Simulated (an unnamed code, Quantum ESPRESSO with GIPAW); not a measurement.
# From a shielding tensor to span, skew and asymmetry: 33S in CdS (Greenockite)

A GIPAW calculation (PBE, plane-wave PAW, Quantum ESPRESSO with GIPAW in a patched development version; no macroscopic shape term) gives this shielding tensor, in ppm and Cartesian axes, for one S site of CdS (Greenockite) (atom 3; bound to Cd4; site symmetry 3m):

```
    651.29        0.00        0.00
      0.00      651.29        0.00
      0.00        0.00      684.85
```

The cell is the P6_3mc form of a database entry, atoms relaxed, static and at 0 K.

**Task.** Find the isotropic shielding, the principal values, span and skew, and the reduced anisotropy and asymmetry.

1. The isotropic value is a third of the trace: (651.29 + 651.29 + 684.85) / 3 = 662.5 ppm.

2. Line positions depend to first order on the symmetric part alone, (σ + σᵀ)/2, which here differs from the tensor by rounding at most. Less the isotropic value it is

```
    -11.19        0.00        0.00
      0.00      -11.19        0.00
      0.00        0.00       22.37
```

3. For this traceless matrix D, let p = tr(D²)/6 = 125.1 and q = det(D)/2 = 1400. With φ = arccos(q / p^(3/2)) / 3 = 0.00°, the eigenvalues are 2√p cos(φ + 120°·m): 22.4, -11.2 and -11.2. So σ11 = 651.3, σ22 = 651.3 and σ33 = 684.9 ppm.

4. Span Ω = σ33 − σ11 = 33.6 ppm. Skew κ = 3(σ_iso − σ22)/Ω = 1.00.

5. In the Haeberlen order, zz is the value farthest from σ_iso (684.9), yy the nearest (651.3). The reduced anisotropy is σ_zz − σ_iso = 22.4 ppm and η = (σ_yy − σ_xx)/(σ_zz − σ_iso) = 0.00. η = 0 and κ = ±1 follow from the axis through the site.

6. From the shielding alone, a static powder pattern of a rigid site is 33.6 ppm wide, with its peak 33.6 ppm from the most shielded edge; the quadrupolar coupling of this nucleus reshapes it and can swamp it.

Measured cost of this study's runs, whether or not they are used above (PBE, CdS, 4 atoms, k-mesh 12×12×7, cutoff 55 Ry), all on 4 MPI ranks of Arm Neoverse V1, shared host:

| program | run | wall time |
| --- | --- | --- |
| Quantum ESPRESSO's pw.x | SCF | 1.8 min |
| Quantum ESPRESSO's gipaw.x | NMR shieldings | 18 min |

Each time is that of one step. Some steps read the files of earlier runs, which need not all be listed here.

[Banner, clock, file and message-heading lines were taken out of the pw.x and gipaw.x logs.]

[Logs are printed without paths, hosts, clocks, repeated set-up lines and the standing remarks that a program may print on its own settings, such as how far it seeks lower states.]

[Hosts, paths, dates, database ids (printed as entryN), source tags and the programs' standing remarks are cut or masked in the printed files.]

[This study's Quantum ESPRESSO runs used a patched development version (8.0dev).]
